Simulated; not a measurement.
## Bands by layer and vacuum level of the (111) face of CsCl-type SrCd (slab Sr6Cd5)

How far below the vacuum do the levels of the (111) face of CsCl-type SrCd (slab Sr6Cd5) lie, and where along the normal do they sit?

Method: DFT, PBEsol, plane-wave PAW, default files, scalar-relativistic, in the first sound run; inputs show where later runs differ.

This is a report of a sequence of runs, with most program output left out.

### 1. Set-up

The structure is cubic, space group Pm-3m (No. 221). Conventional cell: a = 4.003 Å, b = 4.003 Å, c = 4.003 Å, α = 90.00°, β = 90.00°, γ = 90.00°. Nearest to Cd lie 8 Sr at 3.47 Å. Sr has 8 Cd at 3.47 Å nearest. Farther neighbours are not listed.

### 2. The crystal that the slab is cut from

The crystal itself, as given and without relaxation, is the reference for what the surface changes.

Contents of input.yaml:

```yaml
crystal:
  lattice:
    - [4.003, 0.0, 0.0]
    - [0.0, 4.003, 0.0]
    - [0.0, 0.0, 4.003]
  atoms:
    - { symbol: Cd, position: [0.0, 0.0, 0.0] }
    - { symbol: Sr, position: [0.5, 0.5, 0.5] }
kpoints:
  mp_grid: { grid: [6, 6, 6] }
scf:
  occupations: { method: fermi_dirac, width: 0.05 }
  n_extra_bands: 4
hamiltonian:
  xc: pbesol
  pseudopotentials: { kind: paw }
output:
  forces: true
  stress: true
```

The run is started by

```bash
dft run input.yaml --threads 4 --pin off --max-ram 14336MiB --backend cpu --events-out ev --progress --plain --runs-dir out
```

Run time: 0.59 s. Hardware: 4 threads of Arm Neoverse V1, shared host; peak memory 0.32 GiB.

Numbers from this step:

```yaml
free_energy: -11676.9194 eV
energy_at_zero_smearing: -11676.9141 eV
smearing_term_ts: 0.01065 eV
fermi_energy: 9.027 eV
symmetry_operations: 48
pressure: -0.5596 GPa
```

The run ends at a pressure of -0.56 GPa.

### 3. Relaxation

System of this step: Sr6Cd5. The cell holds 11 atoms: 6 Sr and 5 Cd. Its edges and angles: a = 5.661 Å, b = 5.661 Å, c = 24.556 Å, α = 90.0°, β = 90.0°, γ = 60.0°. It derives from SrCd. How the cell was made: not stoichiometric; both faces alike. Regions: L1, 1 atom (1 Sr); L2, 1 atom (1 Cd); L3, 1 atom (1 Sr); mid, 3 atoms (2 Sr and 1 Cd); rest, 5 atoms (3 Cd and 2 Sr). Vacuum lies along c.

Levels and vacuum steps follow bond lengths, so the atoms are relaxed first. 3 atoms are held to stand for the bulk.

Contents of input.yaml:

```yaml
crystal:
  lattice:
    - [5.6610968902, 0.0, 0.0]
    - [2.8305484451, 4.9026537202, 0.0]
    - [0.0, 0.0, 24.5556656378]
  atoms:
    - { symbol: Sr, position: [0.333333333, 0.333333333, 0.735295304] }
    - { symbol: Cd, position: [0.666666667, 0.666666667, 0.688236243] }
    - { symbol: Sr, position: [0.0, 0.0, 0.641177183] }
    - { symbol: Cd, position: [0.333333333, 0.333333333, 0.594118122] }
    - { symbol: Sr, position: [0.666666667, 0.666666667, 0.547059061] }
    - { symbol: Cd, position: [0.0, 0.0, 0.5] }
    - { symbol: Sr, position: [0.333333333, 0.333333333, 0.452940939] }
    - { symbol: Cd, position: [0.666666667, 0.666666667, 0.405881878] }
    - { symbol: Sr, position: [0.0, 0.0, 0.358822817] }
    - { symbol: Cd, position: [0.333333333, 0.333333333, 0.311763757] }
    - { symbol: Sr, position: [0.666666667, 0.666666667, 0.264704696] }
kpoints:
  mp_grid: { grid: [6, 6, 1] }
scf:
  occupations: { method: fermi_dirac, width: 0.05 }
  n_extra_bands: 10
hamiltonian:
  xc: pbesol
  pseudopotentials: { kind: paw }
output:
  forces: true
  write_potential: true
  volumetric_format: []
relax:
  f_tol: 0.03
  max_steps: 45
  constraints: [{ sites: [4, 5, 6] }]
```

Elapsed: 21 s, on 4 threads; peak memory 1.6 GiB.

Step by step:

```tsv
step	energy less that of the first step (eV)	largest force component (eV/Å)
1	0.0000	0.0977
2	-0.0123	0.0695
3	-0.0173	0.0073
```

The run keeps the 12 symmetry operations that it works with, so distortions that break them were not tested.

The atoms that moved most (Å):

```tsv
atom	dx	dy	dz	length
Cd2	0.000	0.000	-0.089	0.089
Cd10	0.000	0.000	0.089	0.089
Sr9	0.000	0.000	0.056	0.056
Sr3	0.000	0.000	-0.056	0.056
Sr1	0.000	0.000	-0.049	0.049
Sr11	0.000	0.000	0.049	0.049
Cd8	0.000	0.000	-0.035	0.035
Cd4	0.000	0.000	0.035	0.035
```

This step gave:

- free energy: -61875.2622 eV
- energy at zero smearing: -61875.2277 eV
- smearing term TS: 0.06897 eV
- Fermi energy: 3.592 eV
- symmetry operations: 12
- work function, upper face: 2.503 eV
- work function, lower face: 2.503 eV

The relaxation ends 1.6 meV an atom lower, with a largest force component of 0.0073 eV/Å on the free atoms.

### 4. Layer-resolved bands, DOS and potential

This is the main run. States are solved along the surface zone's path and weighed by where they lie along the normal, since photoemission sees the top layers.

Contents of input.yaml:

```yaml
crystal:
  lattice:
    - [5.6610968902, 0.0, 0.0]
    - [2.8305484451, 4.9026537202, 0.0]
    - [0.0, 0.0, 24.5556656378]
  atoms:
    - { symbol: Sr, position: [0.3333333333, 0.3333333333, 0.7333059747] }
    - { symbol: Cd, position: [0.6666666667, 0.6666666667, 0.684600633] }
    - { symbol: Sr, position: [0.0, 0.0, 0.6388874944] }
    - { symbol: Cd, position: [0.3333333333, 0.3333333333, 0.5955255833] }
    - { symbol: Sr, position: [0.6666666667, 0.6666666667, 0.547059061] }
    - { symbol: Cd, position: [0.0, 0.0, 0.5] }
    - { symbol: Sr, position: [0.3333333333, 0.3333333333, 0.452940939] }
    - { symbol: Cd, position: [0.6666666667, 0.6666666667, 0.4044744167] }
    - { symbol: Sr, position: [0.0, 0.0, 0.3611125056] }
    - { symbol: Cd, position: [0.3333333333, 0.3333333333, 0.315399367] }
    - { symbol: Sr, position: [0.6666666667, 0.6666666667, 0.2666940253] }
kpoints:
  mp_grid: { grid: [12, 12, 1] }
scf:
  occupations: { method: fermi_dirac, width: 0.05 }
  n_extra_bands: 22
hamiltonian:
  xc: pbesol
  pseudopotentials: { kind: paw }
output:
  forces: true
  write_potential: true
  volumetric_format: []
  dos:
    projected: true
    de: 0.05
    e_range: [-30, 12]
    method: { smearing: { sigma: 0.15, scheme: gaussian } }
  eigenstates:
    kpoints:
      - [-0.33333333, 0.33333333, 0.0]
      - [-0.375, 0.3125, 0.0]
      - [-0.41666667, 0.29166667, 0.0]
      - [-0.45833333, 0.27083333, 0.0]
      - [0.5, 0.25, 0.0]
      - [0.45833333, 0.22916667, 0.0]
      # [... 30 more points ...]
      - [-0.375, 0.25, 0.0]
      - [-0.35416667, 0.29166667, 0.0]
    e_range: [-8.0, 4.0]
    unfold:
      supercell_matrix: [[1, 0, 0], [0, 1, 0], [0, 0, 1]]
      layers:
        axis: 3
        edges: [0.103798, 0.382793, 0.3839, 0.6161, 0.617206, 0.896201]
```

Wall time 77 s (4 threads); peak memory 2.6 GiB; 5 min of CPU time.

This step gave:

- free energy: -61875.2540 eV
- energy at zero smearing: -61875.2156 eV
- smearing term TS: 0.07680 eV
- Fermi energy: 3.613 eV
- zero of energy: Fermi level
- share of occupied states in no projected shell: 0.0552 of the occupied states in the window
- DOS at the Fermi level: 9.233 states/eV/cell
- work function, upper face: 2.481 eV
- work function, lower face: 2.481 eV

A(k,E), total over k along the path and E. Zero: Fermi level.

Ten even steps from '0' (0.0 eV⁻¹) to '9' (10.8 eV⁻¹), each cell a mean:
```
777789987887777887777777778877
998888886422222357887789888899
667764222344344433457776789876
444456776678998666655555432334
554333345654344554333333344555
334432222345554432334455554333
112234444334443335666666533211
223433445555445554222110133322
432233332110001122211111112344
233211000000000000011000000122
000000000111111110000111111000
000000111000000001110000000000
012232111111111111122221111110
764211110000000001112233334567
012211001111111110001223332110
000111111000000001111100000000
000000111111111111110000000000
000000001111111110000000000000
000000000000000000000000000000
000000000000000000000000000000
000000000000000000000000000000
000000000000000000000000000000
```
Columns: k along the path (Å⁻¹) from 0 to 1.75; rows upwards: E (eV) from -7.7 to 2.97.

A(k,E), top over k along the path and E. Zero: Fermi level.

Ten even steps from '0' (0.01 eV⁻¹) to '9' (3.51 eV⁻¹), each cell a mean:
```
888778776676667766667888899988
877778875322222246787789877778
778864222333333323357776799977
334567877688998766655555432333
654333346643334565333333334556
334332221245554332333445554433
111223443334443334555555433211
223333334444334443221110122222
332222332110000123222111112333
222110000000000000011000000112
000000000111111100000111110000
000000010000000001100000000000
011222111111111111112111111110
543211110000000000111233333455
001111001111111110001112111100
000011111000000001111000000000
000000001111111110000000000000
000000000000000000000000000000
000000000000000000000000000000
000000000000000000000000000000
000000000000000000000000000000
000000000000000000000000000000
```
Columns: k along the path (Å⁻¹) from 0 to 1.75; rows upwards: E (eV) from -7.7 to 2.97.

A(k,E), middle over k along the path and E. Zero: Fermi level.

Values in eV⁻¹, 12 rows by 16 columns, each cell a mean:
```
3.36 3.29 3.44 3.72 3.16 2.07 1.51 1.69 2.52 3.12 2.92 2.61 2.47 2.84 3.21 3.36
1.96 2.12 2.08 1.73 1.71 2.11 2.19 2.20 1.88 1.61 1.93 2.34 2.45 2.33 2.13 1.92
1.66 1.48 1.21 1.37 1.63 2.01 2.39 2.23 1.92 1.66 1.51 1.44 1.58 1.69 1.74 1.72
0.78 0.90 1.63 1.85 2.09 1.87 1.51 1.64 1.97 2.31 2.41 2.49 2.43 1.78 0.89 0.79
1.54 1.54 1.45 1.33 1.07 1.17 1.37 1.31 1.07 0.85 0.54 0.46 0.43 0.86 1.52 1.56
0.71 0.73 0.37 0.15 0.33 0.53 0.48 0.50 0.50 0.22 0.47 0.57 0.57 0.59 0.62 0.66
0.22 0.48 0.98 1.08 0.87 0.56 0.53 0.54 0.64 1.03 1.01 0.69 0.59 0.55 0.36 0.22
2.34 1.76 0.84 0.53 0.47 0.41 0.36 0.38 0.44 0.48 0.65 1.26 1.82 1.94 2.19 2.36
0.10 0.40 0.80 0.74 0.39 0.36 0.33 0.34 0.36 0.48 0.86 0.69 0.26 0.17 0.12 0.09
0.03 0.03 0.05 0.28 0.65 0.72 0.79 0.76 0.69 0.55 0.12 0.04 0.03 0.03 0.03 0.02
0.01 0.01 0.02 0.02 0.03 0.04 0.05 0.05 0.03 0.02 0.02 0.02 0.01 0.01 0.01 0.01
0.01 0.01 0.01 0.01 0.01 0.01 0.01 0.01 0.01 0.01 0.01 0.01 0.01 0.01 0.01 0.01
```
Columns: k along the path (Å⁻¹) from 0 to 1.75; rows upwards: E (eV) from -7.7 to 2.97.

Peaks of A(k,E) at the labelled points: for each region the eleven nearest the zero at most, each over 6 % of that point's highest, and the highest may be left out; weight and spread sum the levels within three half widths or 0.3 eV, so near peaks share levels. Peaks of the spectral function, the first 40 of 99 rows:

```tsv
point	weight on	E (eV)	A (1/eV)	weight near the peak	rms spread of levels (eV)
K	total	-1.6	4.855	3	0.126
K	total	-1.34	8.739	4	0.19
K	total	-1.08	4.91	3	0.127
K	total	-0.48	8.213	2	0
K	total	0.46	6.031	3	0.082
K	total	0.62	9.734	4	0.127
K	total	0.8	6.473	4	0.155
K	total	0.98	5.869	4	0.204
K	total	1.28	8.957	3	0.137
K	total	1.88	10.82	5	0.107
K	total	2.02	12.6	7	0.147
K	top	-1.6	1.31	0.684	0.131
K	top	-1.34	1.878	1.067	0.209
K	top	-1.06	1.744	0.79	0.134
K	top	-0.48	2.588	0.63	0
K	top	0.62	3.395	1.415	0.127
K	top	0.8	2.535	1.48	0.152
K	top	0.98	2.093	1.359	0.207
K	top	1.28	2.647	0.935	0.142
K	top	1.86	4.201	1.827	0.097
K	top	2.02	4.658	2.288	0.14
K	top	2.24	3.537	1.993	0.137
K	middle	-1.6	2.211	1.62	0.119
K	middle	-1.34	4.956	1.849	0.158
K	middle	-1.08	1.431	1.409	0.099
K	middle	-0.48	3.007	0.732	0
K	middle	0.46	2.204	1.006	0.085
K	middle	0.62	2.897	1.152	0.117
K	middle	0.98	1.658	1.265	0.176
K	middle	1.28	3.624	1.119	0.126
K	middle	1.88	2.305	1.277	0.118
K	middle	2.24	6.788	2.904	0.103
K	middle	2.7	3.02	0.857	0.116
Γ	total	-1.98	4.104	1	0
Γ	total	-0.82	5.746	3	0.083
Γ	total	-0.66	9.134	3	0.083
Γ	total	-0.24	8.839	3	0.137
Γ	total	0.04	5.353	3	0.137
Γ	total	0.42	10.74	3	0.039
Γ	total	1.02	9.865	5	0.132
```

The DOS has structure finer than the step of the table below, so its rows give means over 1 eV, whole bins alone (the curve runs from -20.7 to 2.67 eV). Peaks (eV: height): total -18.7: 41.3, -17.7: 70.6, -8.5: 144; Cd 4d -8.5: 143; Cd 5s -3.5: 4.97; Sr 5s -3.9: 1.23, -1.0: 4.47, -0.5: 3.50, 1.3: 1.48.

* holds the states left over by the projection beside any projected weight of its own, shared among the starred shells. The DOS by E, zero at the Fermi level; means over each step; 7 of 8 lines; values in states/eV/cell:

```tsv
E (eV)	total	Cd 4d	Cd 5s	Sr 5s	Sr 4d*	Cd 5p*	Sr 5p
-20	0	0	0	0	0	0	0
-19	11.3	0.00455	0.0212	0.0134	0	6.1e-5	0
-18	22.9	0.0213	0.0775	0.0548	0	2.6e-4	0
-17	1.81	0.00168	0.00164	0.00331	0	1.3e-5	0
-16	0	0	0	0	0	0	0
-15	0	0	0	0	0	0	0
-14	0	0	0	0	0	0	0
-13	0	0	0	0	0	0	0
-12	0	0	0	0	0	0	0
-11	0	0	0	0	0	0	0
-10	0	0	0	0	0	0	0
-9	20.7	20.6	0.00959	0.0361	0.0120	0.0100	0.0128
-8	29.3	29.3	0.0193	0.0272	0.0148	0.0124	0.0159
-7	0	0	0	0	0	0	0
-6	0.123	0	0.0546	0.0672	1.3e-4	1.4e-4	7.9e-4
-5	1.62	0.00314	0.825	0.757	0.00460	0.00495	0.0250
-4	4.08	0.0168	2.92	0.987	0.0421	0.0377	0.0757
-3	3.79	0.0147	3.25	0.254	0.130	0.109	0.0328
-2	1.61	0.00402	0.384	1.02	0.110	0.0956	0.00486
-1	5.77	0.0197	0.515	3.19	1.10	0.925	0.0182
0	8.95	0.0145	0.529	1.66	3.67	3.06	0.00815
1	10.2	0.0139	0.216	0.942	4.95	4.12	0.00337
2	15.4	0.0135	0.214	0.834	7.79	6.50	0.00293
```

This run's widths, added to any smearing of the DOS itself: Gaussian 0.2 eV, Lorentzian 0.1 eV plus 0.05 an eV of depth. Table of intensity by binding energy, zero at the Fermi level; values in % of the maximum within 13 eV:

```tsv
binding energy (eV)	21.2 eV	100 eV	900 eV	1486.7 eV	8047.8 eV
-1	0.287	0.172	0.130	0.139	0.286
0	11.4	2.16	0.877	0.918	3.17
1	6.14	2.61	0.943	1.13	5.94
2	1.12	0.927	0.474	0.571	2.83
3	1.29	2.10	1.06	1.39	9.47
4	0.850	2.10	1.10	1.39	8.39
5	0.838	1.34	0.977	1.09	3.75
6	1.42	1.53	1.47	1.50	1.97
7	3.96	4.01	4.01	4.03	4.27
8	35.1	34.5	35.3	35.4	35.6
9	28.8	29.3	28.7	28.6	28.8
10	3.66	3.83	3.74	3.77	4.05
11	1.34	1.53	1.46	1.50	1.86
12	-	0.944	0.855	0.909	1.40
13	-	0.781	0.662	0.739	1.44
14	-	0.836	0.664	0.785	1.87
15	-	1.16	0.886	1.10	3.05
16	-	2.24	1.72	2.22	6.68
17	-	7.71	6.37	8.42	26.5
18	-	20.4	15.0	19.8	62.1
19	-	18.9	8.90	11.3	33.7
20	-	3.96	2.05	2.62	7.80
```

Maxima picked by a test of local sharpness, so broad peaks and shoulders can be missing; peaks within 0.45 eV of a curve's cut are left out. Valence peaks, by row:

```tsv
photon energy (eV)	binding energy (eV)	height (% of the maximum within 13 eV)	main shell	its share (%)
21.2	8.45	100	Cd 4d	99.82
21.2	0.3	19.78	Sr 4d*	93.73
100	18.65	24.63	Sr 4p	99.54
100	17.85	20.72	Sr 4p	99.25
100	8.5	100	Cd 4d	99.83
900	17.75	16.73	Sr 4p	99.16
900	8.45	100	Cd 4d	99.91
1487	17.75	22.19	Sr 4p	99.34
1487	8.45	100	Cd 4d	99.88
8048	17.75	70.27	Sr 4p	99.57
8048	8.45	100	Cd 4d	99.52
8048	3.4	12.06	Cd 5s	90.78
8048	1	5.994	Sr 5s	59.67
8048	0.45	6.404	Sr 5s	47.17
```

The planar mean, electrostatic potential oscillates, so the rows of the table below give means over windows of 2.32 Å about each position, cut where the curve ends. Its maxima inside the range that stand out by 2 % of the span (Å: eV): 7.8: -3.42, 10.2: -3.37, 12.4: -3.34, 14.3: -3.37, 16.8: -3.42. Its minima: 6.5: -7.43, 8.9: -7.69, 11.2: -7.36, 13.4: -7.36, 15.7: -7.69, 18.0: -7.43.

From the Fermi level. Table of planar mean, electrostatic potential by z; means over each step:

```tsv
z (Å)	planar mean, electrostatic potential (eV)
1.16	2.48
3.48	2.38
5.80	-2.01
8.12	-5.09
10.44	-5.03
12.76	-4.89
15.08	-5.15
17.40	-4.77
19.72	1.43
22.04	2.46
24.36	2.48
```

Recipe: projected DOS times atomic cross section and asymmetry factor (unpolarised light, 54.7° from the beam), occupied states only, Fermi edge at 300 K, a Lorentzian width of 0.1 eV growing by 0.05 eV per eV of binding energy, and a resolution of 0.2 eV. Each atom is damped by exp[−depth/(λ cos θ)], θ = 60° from the normal, λ from the universal curve. Curves are cut 10 eV under the photon energy, above any shell that the free atom's threshold puts out of reach, or at the lower edge of the window: 11.2 eV at 21.2 eV, 20.8 eV at 100 eV, 20.8 eV at 900 eV, 20.8 eV at 1486.7 eV and 20.8 eV at 8047.8 eV. A star in tables and legends marks shells that hold the states left over by the projection (5.5 % of the filled ones), a stand-in for orbitals that the files don't project on. Matrix elements of the solid and inelastic losses aren't modelled, nor non-dipole terms, which matter above 3 keV.

How the area divides among the shells (%):

```tsv
shell	21.2 eV	100 eV	900 eV	1486.7 eV	8047.8 eV
Sr 5s	0.4	1.5	0.5	0.6	2.7
Sr 4p	0.0	35.4	26.8	32.2	54.1
Cd 5s	0.1	2.3	1.2	1.6	7.7
Cd 4d	83.3	59.3	70.8	65.0	35.0
Sr 4d*	15.4	1.3	0.5	0.4	0.1
```

Cross sections used, in Mb an electron:

```tsv
shell	21.2 eV	100 eV	900 eV	1486.7 eV	8047.8 eV
Sr 5s	0.031	0.011	3.8e-4	1.6e-4	5.2e-6
Sr 4p	-	0.056	0.0047	0.0018	2.3e-5
Cd 5s	0.0084	0.020	8.8e-4	3.6e-4	1.4e-5
Cd 4d	0.96	0.086	0.0091	0.0026	1.1e-5
Sr 4d*	2.5	0.023	0.0010	2.4e-4	5.6e-7
```

Regions along c: top from 15.2 to 22.0 Å, middle from 9.4 to 15.1 Å.

States with weight above 0.08 nearest the zero at K of the zone, within the window kept, -5.6 to 3.0 eV (levels that the program groups as degenerate share a row):

```tsv
E (eV)	weight, total	weight, top	weight, middle
-1.60	1.00	0.28	0.44
-1.33	2.00	0.41	1.18
-1.07	1.00	0.38	0.23
-0.47	2.00	0.63	0.73
0.44	1.00	0.29	0.41
0.61	2.00	0.70	0.60
0.80	1.00	0.42	0.15
0.99	1.00	0.36	0.28
1.28	2.00	0.58	0.84
1.86	2.00	0.81	0.36
```

States with weight above 0.08 nearest the zero at Γ of the zone, within the window kept, -5.6 to 3.0 eV (levels that the program groups as degenerate share a row):

```tsv
E (eV)	weight, total	weight, top	weight, middle
-0.83	1.00	0.33	0.33
-0.65	2.00	0.36	1.27
-0.25	2.00	0.71	0.57
0.04	1.00	0.40	0.17
0.41	2.00	0.54	0.91
0.49	1.00	0.39	0.19
1.02	2.00	0.40	1.21
1.24	1.00	0.22	0.54
1.31	2.00	0.82	0.35
1.39	2.00	0.67	0.65
```

States with weight above 0.08 nearest the zero at M of the zone, within the window kept, -5.6 to 3.0 eV (levels that the program groups as degenerate share a row):

```tsv
E (eV)	weight, total	weight, top	weight, middle
-0.29	1.00	0.22	0.55
-0.17	1.00	0.32	0.36
-0.15	1.00	0.34	0.33
0.00	1.00	0.18	0.64
0.10	1.00	0.32	0.35
0.31	1.00	0.37	0.25
0.50	1.00	0.28	0.43
0.59	1.00	0.36	0.28
1.07	1.00	0.36	0.28
1.18	1.00	0.27	0.45
```

The largest force component on a free atom is 0.008 eV/Å, so the atoms are at rest for these settings too. At the Fermi level the DOS is 9.23 states/eV a cell.

### 5. With spin–orbit coupling

This step: DFT, PBEsol, plane-wave PAW, default files, with spin-orbit coupling.

Spin–orbit coupling splits and shifts levels of heavy atoms, so the bands are solved again with spinors.

Contents of input.yaml:

```yaml
crystal:
  lattice:
    - [5.6610968902, 0.0, 0.0]
    - [2.8305484451, 4.9026537202, 0.0]
    - [0.0, 0.0, 24.5556656378]
  atoms:
    - { symbol: Sr, position: [0.3333333333, 0.3333333333, 0.7333059747] }
    - { symbol: Cd, position: [0.6666666667, 0.6666666667, 0.684600633] }
    - { symbol: Sr, position: [0.0, 0.0, 0.6388874944] }
    - { symbol: Cd, position: [0.3333333333, 0.3333333333, 0.5955255833] }
    - { symbol: Sr, position: [0.6666666667, 0.6666666667, 0.547059061] }
    - { symbol: Cd, position: [0.0, 0.0, 0.5] }
    - { symbol: Sr, position: [0.3333333333, 0.3333333333, 0.452940939] }
    - { symbol: Cd, position: [0.6666666667, 0.6666666667, 0.4044744167] }
    - { symbol: Sr, position: [0.0, 0.0, 0.3611125056] }
    - { symbol: Cd, position: [0.3333333333, 0.3333333333, 0.315399367] }
    - { symbol: Sr, position: [0.6666666667, 0.6666666667, 0.2666940253] }
kpoints:
  mp_grid: { grid: [12, 12, 1] }
  band_path:
    path:
      - [0.6666666666667, 0.3333333333333, 0.0]
      - [0.0, 0.0, 0.0]
      - [0.5, 0.0, 0.0]
      - [0.6666666666667, 0.3333333333333, 0.0]
    npoints: 20
scf:
  occupations: { method: fermi_dirac, width: 0.05 }
  n_extra_bands: 44
hamiltonian:
  xc: pbesol
  pseudopotentials: { kind: paw_fr }
output:
  forces: true
  write_potential: true
  volumetric_format: []
  fatbands: true
magnetization:
  noncollinear: true
  spin_orbit: true
```

The job ended after 33 min (4 threads; peak memory 11 GiB).

This step gave:

```
free energy             : -61892.0716 eV
energy at zero smearing : -61892.0332 eV
smearing term TS        : 0.07678 eV
Fermi energy            : 3.612 eV
```

The electronic bands at the labelled points (eV, zero at the Fermi level; # counts the bands kept):

```tsv
point	#19	#20	#21	#22	#23	#24	#25	#26
K	-0.49	-0.49	-0.45	-0.45	0.44	0.44	0.61	0.61
halfway	-0.39	-0.39	-0.20	-0.20	-0.07	-0.07	0.36	0.36
Γ	-0.19	-0.19	0.05	0.05	0.34	0.34	0.47	0.47
halfway	-0.32	-0.32	-0.16	-0.16	-0.06	-0.06	0.45	0.45
M	-0.15	-0.15	0.00	0.00	0.10	0.10	0.30	0.30
halfway	-0.33	-0.33	-0.26	-0.26	0.36	0.36	0.44	0.44
K	-0.49	-0.49	-0.45	-0.45	0.44	0.44	0.61	0.61
```

Side by side:

```tsv
quantity	this run	base run	difference
work function, upper face (eV)	2.4805	2.4814	-9.0e-4
work function, lower face (eV)	2.4805	2.4814	-9.0e-4
```

Of the bands kept, 4 cross the Fermi level on this path (spinor bands, one electron each).

[end of part 1 of 2]

[Logs are printed without paths, hosts, clocks, repeated set-up lines and the standing remarks that a program may print on its own settings, such as how far it seeks lower states.]

[Hosts, paths, dates, database ids (printed as entryN), source tags and the programs' standing remarks are cut or masked in the printed files.]

[Maps of the electrostatic potential energy from the program leave out the sawtooth potential of an applied field or a dipole correction, so their vacuum need not be flat; work functions include it.]
